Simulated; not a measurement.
## Cu2S (Fm-3m): vibrational entropy S against temperature, fitted and tested on a withheld row

System: Cu2S (Fm-3m), 2 Cu and 1 S in the cell. Cell as run: a = 3.869, b = 3.869, c = 3.869 Å, angles 60.0, 60.0, 60.0°, 3 atoms. From the study “Cu2S (Fm-3m): phonons and vibrational spectra”.

Method: DFT PBEsol, scalar-relativistic, plane waves, PAW; PAW set soft_1. Settings shared by all rows: cutoff 420 eV, 16×16×16 k-mesh, 4×4×4 q-mesh, Methfessel-Paxton occupations, smearing width 0.2 eV, PAW set soft 1. The program's warnings: eigensolver not converged, phonon interpolation lacks dipole term and phonon interpolation lacks quadrupole term. A phonon run warned that its eigensolver left some bands unconverged in a pass. These are harmonic frequencies at zero temperature: anharmonic shifts, linewidths and thermal expansion are left out.

Harmonic thermodynamic functions per atom, from the density of states. Interpolated from a 4×4×4 q mesh.

The table, with one value held back:

```
temperature (K)  vibrational entropy S (J/mol-atom/K)
              0                                  0.00
             50                                  7.64
            100                                 17.76
            200                                 31.92
            300                                 41.31
            400                                     ?
            500                                 53.66
            600                                 58.14
            700                                 61.94
            800                                 65.24
            900                                 68.16
           1000                                 70.78
```

Choose a law, fit it, and give the withheld vibrational entropy S (temperature = 400 K).

**Law.** At high temperature the harmonic entropy is S = 3R [ln(T/θ₀) + 1] + b/T², with kθ₀ the geometric mean of ħω, so S − 3R ln T is a straight line in 1/T² (3R = 24.943 J/(mol K), T in K). Only rows from 300 K up are used. In symbols, S − 3R ln T = c0 + c1 (10⁴/T²), with vibrational entropy S in J/mol-atom/K.

**Fit.** Least squares on 7 rows: the means are 0.0338953 for 10⁴/T² and -101.391 for S − 3R ln T; the sums about the means are Sxx = 0.00758787 and Sxy = 0.0423328. So c1 = Sxy/Sxx = 5.579 and c0 = -101.391 − c1 × 0.0338953 = -101.58.

```
temperature (K)    10⁴/T²  S − 3R ln T  computed     fit  computed − fit
            300   0.11111    -100.9617     41.31  41.312          -0.002
            500      0.04    -101.3535     53.66  53.657           0.003
            600  0.027778    -101.4212     58.14  58.136           0.004
            700  0.020408    -101.4662     61.94  61.940           0.000
            800  0.015625    -101.4969     65.24  65.244          -0.004
            900  0.012346    -101.5149     68.16  68.164          -0.004
           1000      0.01    -101.5229     70.78  70.779           0.001
```

The intercept is 3R (1 − ln θ₀), so θ₀ = exp(1 − c0/3R) = 160 K, or 111 cm⁻¹.

**Prediction.** At temperature = 400 K, 10⁴/T² = 0.0625, the fit gives S − 3R ln T = -101.2313, so the law predicts 48.216 J/mol-atom/K. The computed value is 48.22 J/mol-atom/K, within one unit of its last digit of the prediction. The row lies between fitted rows, so this is an interpolation.

Cost of the run (DFPT phonons, PBEsol, Cu2S, 3 atoms, k-mesh 16×16×16, cutoff 420 eV, q-mesh 4×4×4): 31 min of wall time on 4 threads of Arm Neoverse V2, shared host.

[Logs are printed without paths, hosts, clocks, repeated set-up lines and the standing remarks that a program may print on its own settings, such as how far it seeks lower states.]

[Hosts, paths, dates, database ids (printed as entryN), source tags and the programs' standing remarks are cut or masked in the printed files.]
